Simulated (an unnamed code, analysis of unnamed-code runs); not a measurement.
# Charge state −1 of V_B in BP (F-43m)

Wanted: the geometry of V_B at charge −1 in BP (F-43m), and the states that it brings. We take a cell of 54 host atoms with 1 B taken out.

Calculated with the unnamed code; plane-wave PAW DFT, PBE; relaxation and single points of a defect supercell at fixed charge in a uniform background.

### 1. Set-up

The cell holds 53 atoms: 26 B and 27 P. Cell: a = 9.648 Å, b = 9.648 Å, c = 9.648 Å, α = 60.0°, β = 60.0°, γ = 60.0°. It derives from BP (space group F-43m). Nearest the centre at fractional (0.667, 0.333, 0.667): P22 at 1.97 Å, P40 at 1.97 Å, P24 at 1.97 Å, P28 at 1.97 Å, B9 at 3.22 Å, B5 at 3.22 Å, B37 at 3.22 Å, B25 at 3.22 Å. The cell carries charge −1.

Known beforehand: the electronic dielectric constant, 9.31, and the static one, 9.42, computed on the host (DFPT, PBEsol, on the r2SCAN cell), and a cell off the functional's own equilibrium shifts the ionic part.

The cell's shortest repeat is 9.6 Å.

### 2. Relaxation, PBE

Each atom starts 0.05 Å or so off its site in a random direction: a symmetric start keeps its symmetry, and would miss off-centre moves and Jahn–Teller distortions. Forces are taken at the zone centre alone. The cell holds 1 electron more than the neutral one, with a uniform background that keeps it neutral on the whole.

Contents of qm1.relax_smeared/input.yaml:

```yaml
crystal:
  lattice:
    - [0.0, 6.82214757, 6.82214757]
    - [6.82214757, 0.0, 6.82214757]
    - [6.82214757, 6.82214757, 0.0]
  atoms:
    - { symbol: B, position: [0.0, 0.0, 0.0] }
    - { symbol: P, position: [0.25, 0.25, 0.25] }
    - { symbol: B, position: [0.0, 0.0, 0.33333333] }
    - { symbol: P, position: [0.25, 0.25, 0.58333333] }
    - { symbol: B, position: [0.0, 0.0, 0.66666667] }
    - { symbol: P, position: [0.25, 0.25, 0.91666667] }
    - { symbol: B, position: [0.0, 0.33333333, 0.0] }
    - { symbol: P, position: [0.25, 0.58333333, 0.25] }
    - { symbol: B, position: [0.0, 0.33333333, 0.33333333] }
    - { symbol: P, position: [0.25, 0.58333333, 0.58333333] }
    - { symbol: B, position: [0.0, 0.33333333, 0.66666667] }
    - { symbol: P, position: [0.25, 0.58333333, 0.91666667] }
    - { symbol: B, position: [0.0, 0.66666667, 0.0] }
    - { symbol: P, position: [0.25, 0.91666667, 0.25] }
    - { symbol: B, position: [0.0, 0.66666667, 0.33333333] }
    - { symbol: P, position: [0.25, 0.91666667, 0.58333333] }
    - { symbol: B, position: [0.0, 0.66666667, 0.66666667] }
    - { symbol: P, position: [0.25, 0.91666667, 0.91666667] }
    - { symbol: B, position: [0.33333333, 0.0, 0.0] }
    - { symbol: P, position: [0.58333333, 0.25, 0.25] }
    - { symbol: B, position: [0.33333333, 0.0, 0.33333333] }
    - { symbol: P, position: [0.58333333, 0.25, 0.58333333] }
    - { symbol: B, position: [0.33333333, 0.0, 0.66666667] }
    - { symbol: P, position: [0.58333333, 0.25, 0.91666667] }
    - { symbol: B, position: [0.33333333, 0.33333333, 0.0] }
    - { symbol: P, position: [0.58333333, 0.58333333, 0.25] }
    - { symbol: B, position: [0.33333333, 0.33333333, 0.33333333] }
    - { symbol: P, position: [0.58333333, 0.58333333, 0.58333333] }
    - { symbol: B, position: [0.33333333, 0.33333333, 0.66666667] }
    - { symbol: P, position: [0.58333333, 0.58333333, 0.91666667] }
    - { symbol: B, position: [0.33333333, 0.66666667, 0.0] }
    - { symbol: P, position: [0.58333333, 0.91666667, 0.25] }
    - { symbol: B, position: [0.33333333, 0.66666667, 0.33333333] }
    - { symbol: P, position: [0.58333333, 0.91666667, 0.58333333] }
    - { symbol: B, position: [0.33333333, 0.66666667, 0.66666667] }
    - { symbol: P, position: [0.58333333, 0.91666667, 0.91666667] }
    - { symbol: B, position: [0.66666667, 0.0, 0.0] }
    - { symbol: P, position: [0.91666667, 0.25, 0.25] }
    - { symbol: B, position: [0.66666667, 0.0, 0.33333333] }
    - { symbol: P, position: [0.91666667, 0.25, 0.58333333] }
    - { symbol: B, position: [0.66666667, 0.0, 0.66666667] }
    - { symbol: P, position: [0.91666667, 0.25, 0.91666667] }
    - { symbol: B, position: [0.66666667, 0.33333333, 0.0] }
    - { symbol: P, position: [0.91666667, 0.58333333, 0.25] }
    - { symbol: B, position: [0.66666667, 0.33333333, 0.33333333] }
    - { symbol: P, position: [0.91666667, 0.58333333, 0.58333333] }
    - { symbol: P, position: [0.91666667, 0.58333333, 0.91666667] }
    - { symbol: B, position: [0.66666667, 0.66666667, 0.0] }
    - { symbol: P, position: [0.91666667, 0.91666667, 0.25] }
    - { symbol: B, position: [0.66666667, 0.66666667, 0.33333333] }
    - { symbol: P, position: [0.91666667, 0.91666667, 0.58333333] }
    - { symbol: B, position: [0.66666667, 0.66666667, 0.66666667] }
    - { symbol: P, position: [0.91666667, 0.91666667, 0.91666667] }
  host:
    repeats: [3, 3, 3]
    atoms:
      - { symbol: B, position: [0.0, 0.0, 0.0] }
      - { symbol: P, position: [0.75, 0.75, 0.75] }
total_charge: -1
basis:
  ecutwfc: 420
  xc_grid: 2
hamiltonian:
  xc: pbe
  pseudopotentials: { kind: paw, paw: { folder: soft_1 } }
kpoints:
  mp_grid: { grid: [1, 1, 1] }
scf:
  occupations: { method: fermi_dirac, width: 0.01 }
  max_iter: 100
output:
  forces: true
  charged_corrections:
    epsilon: 9.31
    static_epsilon: 9.42
    defect_position: [0.666667, 0.333333, 0.666667]
relax:
  f_tol: 0.01
  max_steps: 80
  random_displacement: { amplitude: 0.05, seed: 2554 }
checkpoint:
  write: "../qm1.relax_smeared.run"
  compress: false
  write_wavefunctions: true
  write_every: 100000
```

On the command line:

```console
$ dft run input.yaml --threads 4 --pin off --max-ram 7536MiB --backend cpu --events-out ev --progress --plain --runs-dir out
```

Numbers of over 12 decimals in the logs are rounded to 6 here.

Log:

```text
[... repeated set-up lines and file paths are left out, and long positions are rounded to six places ...]
Engine: dft, aarch64-unknown-linux-gnu
Pseudopotentials: kind: paw
Pseudopotential: B, paw, valence charge 3, recommended cutoff 420 eV (normal), soft_1/B.paw
Pseudopotential: P, paw, valence charge 5, recommended cutoff 420 eV (normal), soft_1/P.paw
Functional definition: PBE
  parameter kappa = 0.804
  parameter beta = 0.066725
  exchange = pbe_x(kappa = kappa, mu = beta*pi^2/3)
  correlation = pbe_c(beta = beta)
Crystal: 53 atoms, lattice volume = 635.029 Å³
Basis set: ecut = 420 eV, 12339 PW (Γ), exchange–correlation on 144×144×144 points (8 copies of the dense FFT grid, shifted against one another)
Bands: 160, of which v1, the nominal top of the filled ones, is band 107 counted from 1 (106 counted from 0)
Symmetry: 1 space group operations
k-points: 1
Non-local potential: B, projectors of the file, l = 0: 2, l = 1: 2, l = 2: 1
Non-local potential: P, projectors of the file, l = 0: 2, l = 1: 2, l = 2: 1
PAW form: soft (Blöchl's): semilocal exchange-correlation on the pseudo side does not see the compensation charge
PAW one-centre angular grid: B, 110 points (default); XC on 64 Gauss nodes
PAW one-centre angular grid: P, 110 points (default); XC on 64 Gauss nodes
Initial density: superposition of atomic densities (chi_scale 0.1, normalization cell, long waves kept (reshape's long-wave potential 0.02 eV rms))
Initial wavefunctions: pseudopotential atomic-orbital guess
Functional: x = pbe(κ = 0.804, μ = 0.219515), c = pbe(β = 0.066725)
SCF iter   1: F=—  HF=-24470.085047 eV  |F-HF|=—  |Δ(HF+E_count)|=         —  Δρ=9.45e-2  dr2=6.57e1  ethr=3.10e-3  ⟨swp⟩=8.0  Hψ=808  notcnv=0  defer=4
preconditioner: auto → Resta (q_TF=auto, 2.276 Å⁻¹)  ε∞=5.4  [insulator: Δε(μ)=0.025 eV  Ē_g=10.225 eV  σ=0.010 eV  W_gap=0.55  n_scr=136 (ndim 8)  ℏωp=21.6 eV  f_vac=0.000  D(μ)=69.30/eV (n_scr^D=940)  ε∞_Penn≈5.4]
SCF iter   2: F=—  HF=-24454.237855 eV  |F-HF|=—  |Δ(HF+E_count)|=    1.58e1  Δρ=4.81e-2  dr2=1.68e1  ethr=3.10e-3  ⟨swp⟩=3.0  Hψ=300  notcnv=0  defer=46
SCF iter   3: F=—  HF=-24449.737350 eV  |F-HF|=—  |Δ(HF+E_count)|=    4.50e0  Δρ=1.62e-2  dr2=2.58e0  ethr=3.10e-3  ⟨swp⟩=2.0  Hψ=228  notcnv=0  defer=46
SCF iter   4: F=—  HF=-24449.417854 eV  |F-HF|=—  |Δ(HF+E_count)|=   3.19e-1  Δρ=6.97e-3  dr2=5.28e-1  ethr=1.21e-3  ⟨swp⟩=2.0  Hψ=186  notcnv=0  defer=46
SCF iter   5: F=—  HF=-24449.479584 eV  |F-HF|=—  |Δ(HF+E_count)|=   6.17e-2  Δρ=8.80e-3  dr2=1.15e0  ethr=2.47e-4  ⟨swp⟩=2.0  Hψ=152  notcnv=0  defer=46
SCF iter   6: F=—  HF=-24449.466537 eV  |F-HF|=—  |Δ(HF+E_count)|=   1.30e-2  Δρ=6.85e-3  dr2=7.02e-1  ethr=2.47e-4  ⟨swp⟩=1.0  Hψ=114  notcnv=0  defer=46
SCF iter   7: F=—  HF=-24449.444818 eV  |F-HF|=—  |Δ(HF+E_count)|=   2.17e-2  Δρ=4.74e-3  dr2=3.47e-1  ethr=2.47e-4  ⟨swp⟩=1.0  Hψ=114  notcnv=0  defer=46
SCF iter   8: F=—  HF=-24449.453145 eV  |F-HF|=—  |Δ(HF+E_count)|=   8.33e-3  Δρ=5.83e-3  dr2=5.39e-1  ethr=1.62e-4  ⟨swp⟩=1.0  Hψ=114  notcnv=0  defer=46
SCF iter   9: F=—  HF=-24449.444207 eV  |F-HF|=—  |Δ(HF+E_count)|=   8.94e-3  Δρ=3.67e-3  dr2=2.15e-1  ethr=1.62e-4  ⟨swp⟩=1.0  Hψ=114  notcnv=0  defer=46
SCF iter  10: F=—  HF=-24449.439006 eV  |F-HF|=—  |Δ(HF+E_count)|=   5.20e-3  Δρ=5.54e-4  dr2=4.81e-3  ethr=1.01e-4  ⟨swp⟩=1.0  Hψ=114  notcnv=0  defer=46
SCF iter  11: F=—  HF=-24449.438964 eV  |F-HF|=—  |Δ(HF+E_count)|=   4.19e-5  Δρ=3.19e-4  dr2=1.62e-3  ethr=2.25e-6  ⟨swp⟩=2.0  Hψ=115  notcnv=0  defer=46
SCF iter  12: F=—  HF=-24449.439303 eV  |F-HF|=—  |Δ(HF+E_count)|=   3.39e-4  Δρ=1.02e-4  dr2=1.64e-4  ethr=7.55e-7  ⟨swp⟩=2.0  Hψ=161  notcnv=0  defer=46
SCF iter  13: F=—  HF=-24449.439298 eV  |F-HF|=—  |Δ(HF+E_count)|=   4.52e-6  Δρ=4.38e-5  dr2=3.11e-5  ethr=7.66e-8  ⟨swp⟩=2.0  Hψ=115  notcnv=0  defer=46
SCF iter  14: F=—  HF=-24449.439297 eV  |F-HF|=—  |Δ(HF+E_count)|=   8.30e-7  Δρ=1.40e-5  dr2=3.56e-6  ethr=1.45e-8  ⟨swp⟩=1.0  Hψ=114  notcnv=0  defer=46
SCF iter  15: F=-24449.439297 eV  HF=-24449.439297 eV  |F-HF|=6.49e-7  |Δ(HF+E_count)|=   9.80e-8  Δρ=6.40e-6  dr2=7.52e-7  ethr=1.17e-9  ⟨swp⟩=4.0  Hψ=359  notcnv=0
SCF 1 converged in 15 iterations: F = -24449.439297 eV  dr2 = 7.52e-7
  greatest PAW one-centre occupation: 0.773 electrons in one spin orbital (limit 2), on the P atom at site 27 (counted from 0), in its partial waves of l = 0
relax step   1: F+E_penalty+E_count = -24449.43929674 eV  Δ(F+E_penalty+E_count) = +0.000e0 eV  max|allowed force component| = 1.819e0 eV/Å  Δτ_max = 0.0000 Å  (15 SCF iters, dr2 threshold 2.50e-6 eV, accepted)
[... the SCF cycles and remarks between the steps are left out from here to the last step ...]
relax step   2: F+E_penalty+E_count = -24450.70870948 eV  Δ(F+E_penalty+E_count) = -1.269e0 eV  max|allowed force component| = 1.084e0 eV/Å  Δτ_max = 0.1147 Å  (9 SCF iters, dr2 threshold 1.00e-4 eV, accepted)
relax step   3: F+E_penalty+E_count = -24451.07045661 eV  Δ(F+E_penalty+E_count) = -3.617e-1 eV  max|allowed force component| = 7.763e-2 eV/Å  Δτ_max = 0.1088 Å  (8 SCF iters, dr2 threshold 7.34e-5 eV, accepted)
relax step   4: F+E_penalty+E_count = -24451.07173463 eV  Δ(F+E_penalty+E_count) = -1.278e-3 eV  max|allowed force component| = 7.381e-2 eV/Å  Δτ_max = 0.0399 Å  (11 SCF iters, dr2 threshold 3.77e-7 eV, accepted)
relax step   5: F+E_penalty+E_count = -24451.07396664 eV  Δ(F+E_penalty+E_count) = -2.232e-3 eV  max|allowed force component| = 1.050e-1 eV/Å  Δτ_max = 0.0138 Å  (10 SCF iters, dr2 threshold 3.40e-7 eV, accepted)
relax step   6: F+E_penalty+E_count = -24451.07509057 eV  Δ(F+E_penalty+E_count) = -1.124e-3 eV  max|allowed force component| = 2.209e-2 eV/Å  Δτ_max = 0.0092 Å  (9 SCF iters, dr2 threshold 9.97e-6 eV, accepted)
relax step   7: F+E_penalty+E_count = -24451.07521689 eV  Δ(F+E_penalty+E_count) = -1.263e-4 eV  max|allowed force component| = 4.630e-3 eV/Å  Δτ_max = 0.0020 Å  (9 SCF iters, accepted)
relax step   8: F+E_penalty+E_count = -24451.07523421 eV  Δ(F+E_penalty+E_count) = -1.733e-5 eV  max|allowed force component| = 8.768e-3 eV/Å  Δτ_max = 0.0007 Å  (8 SCF iters, accepted)
relax step   9: F+E_penalty+E_count = -24451.07525085 eV  Δ(F+E_penalty+E_count) = -1.663e-5 eV  max|allowed force component| = 9.078e-3 eV/Å  Δτ_max = 0.0007 Å  (9 SCF iters, accepted)
relax step  10: F+E_penalty+E_count = -24451.07527776 eV  Δ(F+E_penalty+E_count) = -2.691e-5 eV  max|allowed force component| = 6.470e-3 eV/Å  Δτ_max = 0.0018 Å  (10 SCF iters, accepted)
relax step  11: F+E_penalty+E_count = -24451.07529100 eV  Δ(F+E_penalty+E_count) = -1.324e-5 eV  max|allowed force component| = 3.861e-3 eV/Å  Δτ_max = 0.0004 Å  (7 SCF iters, accepted)
SCF iter   1: F=—  HF=-24451.074988 eV  |F-HF|=—  |Δ(HF+E_count)|=         —  Δρ=3.10e-4  dr2=1.48e-3  ethr=3.53e-6  ⟨swp⟩=4.0  Hψ=266  notcnv=0  defer=46
SCF iter   2: F=—  HF=-24451.074939 eV  |F-HF|=—  |Δ(HF+E_count)|=   4.92e-5  Δρ=1.75e-4  dr2=3.41e-4  ethr=6.90e-7  ⟨swp⟩=1.0  Hψ=184  notcnv=0  defer=46
SCF iter   3: F=—  HF=-24451.074919 eV  |F-HF|=—  |Δ(HF+E_count)|=   1.98e-5  Δρ=4.98e-5  dr2=4.62e-5  ethr=1.59e-7  ⟨swp⟩=1.0  Hψ=114  notcnv=0  defer=46
SCF iter   4: F=—  HF=-24451.075299 eV  |F-HF|=—  |Δ(HF+E_count)|=   3.80e-4  Δρ=2.53e-5  dr2=1.69e-5  ethr=2.16e-8  ⟨swp⟩=2.0  Hψ=117  notcnv=0  defer=46
SCF iter   5: F=—  HF=-24451.075299 eV  |F-HF|=—  |Δ(HF+E_count)|=   7.31e-7  Δρ=1.60e-5  dr2=7.74e-6  ethr=7.90e-9  ⟨swp⟩=1.0  Hψ=114  notcnv=0  defer=46
SCF iter   6: F=—  HF=-24451.075298 eV  |F-HF|=—  |Δ(HF+E_count)|=   4.75e-7  Δρ=7.70e-6  dr2=1.91e-6  ethr=3.62e-9  ⟨swp⟩=1.0  Hψ=114  notcnv=0  defer=46
SCF iter   7: F=—  HF=-24451.075298 eV  |F-HF|=—  |Δ(HF+E_count)|=   1.20e-7  Δρ=3.60e-6  dr2=2.69e-7  ethr=8.90e-10  ⟨swp⟩=2.0  Hψ=115  notcnv=0  defer=46
SCF iter   8: F=-24451.075298 eV  HF=-24451.075298 eV  |F-HF|=6.34e-8  |Δ(HF+E_count)|=   2.83e-9  Δρ=2.09e-6  dr2=7.63e-8  ethr=4.67e-11  ⟨swp⟩=4.0  Hψ=429  notcnv=0
SCF 12 converged in 8 iterations: F = -24451.075298 eV  dr2 = 7.63e-8
relax step  12: F+E_penalty+E_count = -24451.07529799 eV  Δ(F+E_penalty+E_count) = -6.992e-6 eV  max|allowed force component| = 2.967e-3 eV/Å  Δτ_max = 0.0009 Å  (8 SCF iters, accepted)
NSCF: frozen V_eff on 1 k-points
the band table was solved once a step of the walk had ended and its energy, with any forces and stress, was formed, with the checks that follow a solve (912 applications of the Hamiltonian). They found nothing against the state; [...]
SCF converged after 8 iterations
Free energy (F): -24451.075298 eV
Harris-Foulkes:  -24451.075298 eV  (|F-HF|=6.34e-8)
Internal energy: -24451.042719 eV  (E = F + TS)
E sigma→0 (E₀):  -24451.059009 eV
Entropy (-TS):   -0.032579 eV (-0.615 meV/atom)
Fermi energy:    9.927326 eV
--- Per-component energies (eV) ---
  E_band       = 574.801558
  E_kinetic    = 3269.147726
  E_local      = -1864.693298  (includes V_loc(G=0)·N_el)
  E_nonlocal   = 1060.873509
  E_hartree    = 544.530554
  E_xc         = -2862.889409
  E_vxc        = -2705.139127  (∫ρ·V_xc dr)
  E_paw        = -17103.195878  (= ΣΔE_a)
  E_vpaw       = -274.448574  (= ΣTr[D̂ρ^β])
  E_aug_tail   = 0.000160  (compensation charges beyond the density's cutoff)
  E_ewald      = -7494.816082
  E_smearing   = -0.032579  (= −TS)
  E_closure    = 0.000000  (closes the sum)
  E_deformation_potential = -15.907223  (in the stress; not in F)
  Σ components = -24451.075298   (vs F -24451.075298, Δ=0.00e0)
--- Forces (eV/Å), atoms counted from 1 ---
  atom   1  B     -0.00059992     0.00010567     0.00050078
  atom   2  P      0.00031053    -0.00100111     0.00100224
  [... 2 atoms left out ...]
  atom   5  B     -0.00019773     0.00135767    -0.00091927
  [... 5 atoms left out ...]
  atom  11  B     -0.00048606    -0.00072461     0.00098279
  [... 10 atoms left out ...]
  atom  22  P     -0.00124424    -0.00093823     0.00096736
  [... 1 atom left out ...]
  atom  24  P     -0.00016971     0.00115578     0.00166945
  atom  25  B      0.00190226    -0.00158017    -0.00083588
  [... 2 atoms left out ...]
  atom  28  P     -0.00084726     0.00053052     0.00092486
  [... 8 atoms left out ...]
  atom  37  B     -0.00054840     0.00055711     0.00045186
  [... 2 atoms left out ...]
  atom  40  P      0.00110507    -0.00003079     0.00130322
  [... 2 atoms left out ...]
  atom  43  B      0.00210046     0.00085931    -0.00014521
  [... 8 atoms left out ...]
  atom  52  B      0.00045872     0.00046176     0.00087585
  [... 1 atom left out ...]
  max |Σ_I F_I| component: 5.53e-5 eV/Å
--- Charged-cell corrections in eV (Makov–Payne, q = -1.000 e, ε = 9.420) ---
  F (periodic)     = -24451.075298  (uncorrected; the corrections below are reported, never added to it)
  E_corr1          = +0.256830  (monopole, q²α_M/2εL)
  F Makov-Payne    = -24450.818468  (F + E_corr1; no measured alignment; for a localised charge, not one spread in a band: unchecked)
  no potential alignment in this run, which stands beside a crystal: run the host's input off dft write-host-input, and read the two finished runs by dft place-levels (neither reads a slab, a wire or a sheet, whose cell leaves a vacuum)
--- Band table (eV) ---
  k-point 0: bands = ["-6.3810", "-4.5714", "-4.5594", "-4.5594", [... 152 left out ...] "14.8036", "14.8038", "14.8093", "16.8538"]
--- Relaxed structure (12 steps of the walk, 12 accepted, 0 SCFs on fresh bases) ---
  F+E_penalty+E_count = -24451.07529799 eV   max|allowed force component| = 2.967e-3 eV/Å
  atoms:
    - { symbol: B, position: [0.000443, 0.000325, -0.001009] }
    - { symbol: P, position: [0.250104, 0.250647, 0.248663] }
    [... 2 atoms left out ...]
    - { symbol: B, position: [0.002758, -0.001715, 0.665684] }
    [... 5 atoms left out ...]
    - { symbol: B, position: [0.001049, 0.333849, 0.666573] }
    [... 10 atoms left out ...]
    - { symbol: P, position: [0.575570, 0.241775, 0.574680] }
    [... 1 atom left out ...]
    - { symbol: P, position: [0.575547, 0.241748, 0.940467] }
    - { symbol: B, position: [0.332451, 0.334220, -0.000428] }
    [... 2 atoms left out ...]
    - { symbol: P, position: [0.576101, 0.608187, 0.574061] }
    [... 8 atoms left out ...]
    - { symbol: B, position: [0.668021, -0.001358, -0.000430] }
    [... 2 atoms left out ...]
    - { symbol: P, position: [0.941981, 0.242307, 0.574062] }
    [... 2 atoms left out ...]
    - { symbol: B, position: [0.667153, 0.333351, 0.001303] }
    [... 8 atoms left out ...]
    - { symbol: B, position: [0.667642, 0.667258, 0.666564] }
    [... 1 atom left out ...]
```

Elapsed: 54 s, on 4 threads of Arm Neoverse N1, shared host; peak memory 0.72 GiB.

Step by step:

```tsv
step	energy less that of the first step (eV)	largest force component (eV/Å)
1	0.0000	1.8191
2	-1.2694	1.0836
3	-1.6312	0.0776
4	-1.6324	0.0738
5	-1.6347	0.1050
6	-1.6358	0.0221
7	-1.6359	0.0046
8	-1.6359	0.0088
9	-1.6360	0.0091
10	-1.6360	0.0065
11	-1.6360	0.0039
12	-1.6360	0.0030
```

The atoms that moved most (Å, from the sites as typed, ahead of the random displacement, the mean shift of all atoms taken out):

```tsv
atom	dx	dy	dz	length
P40	-0.111	0.111	0.115	0.195
P28	0.111	-0.111	0.115	0.195
P24	0.111	0.111	-0.115	0.194
P22	-0.110	-0.110	-0.114	0.194
B43	0.014	0.014	-0.002	0.019
B35	0.014	-0.014	0.002	0.019
B5	-0.014	0.014	0.002	0.019
B45	-0.014	-0.014	-0.002	0.019
```

The largest force component ends at 0.0030 eV/Å, within the tolerance of 0.01 eV/Å. The energy fell by 1.64 eV, counted from the randomly displaced start.

The atoms nearest to the centre after the run:

```tsv
atom	distance (Å)
P24	2.157
P22	2.164
P28	2.165
P40	2.169
B25	3.218
B37	3.220
B29	3.222
B41	3.225
B52	3.226
B11	3.228
B50	3.230
B43	3.231
B9	3.233
B35	3.233
B5	3.238
B45	3.240
```

[end of part 1 of 2]

[Logs are printed without paths, hosts, clocks, repeated set-up lines and the standing remarks that a program may print on its own settings, such as how far it seeks lower states.]

[Hosts, paths, dates, database ids (printed as entryN), source tags and the programs' standing remarks are cut or masked in the printed files.]

[A defect's name tells the site on which it was built; relaxed atoms can leave that site.]

[For some hosts the program warned that the k-mesh of the response run may be too coarse for force constants and the static dielectric constant; such warnings are not shown here.]
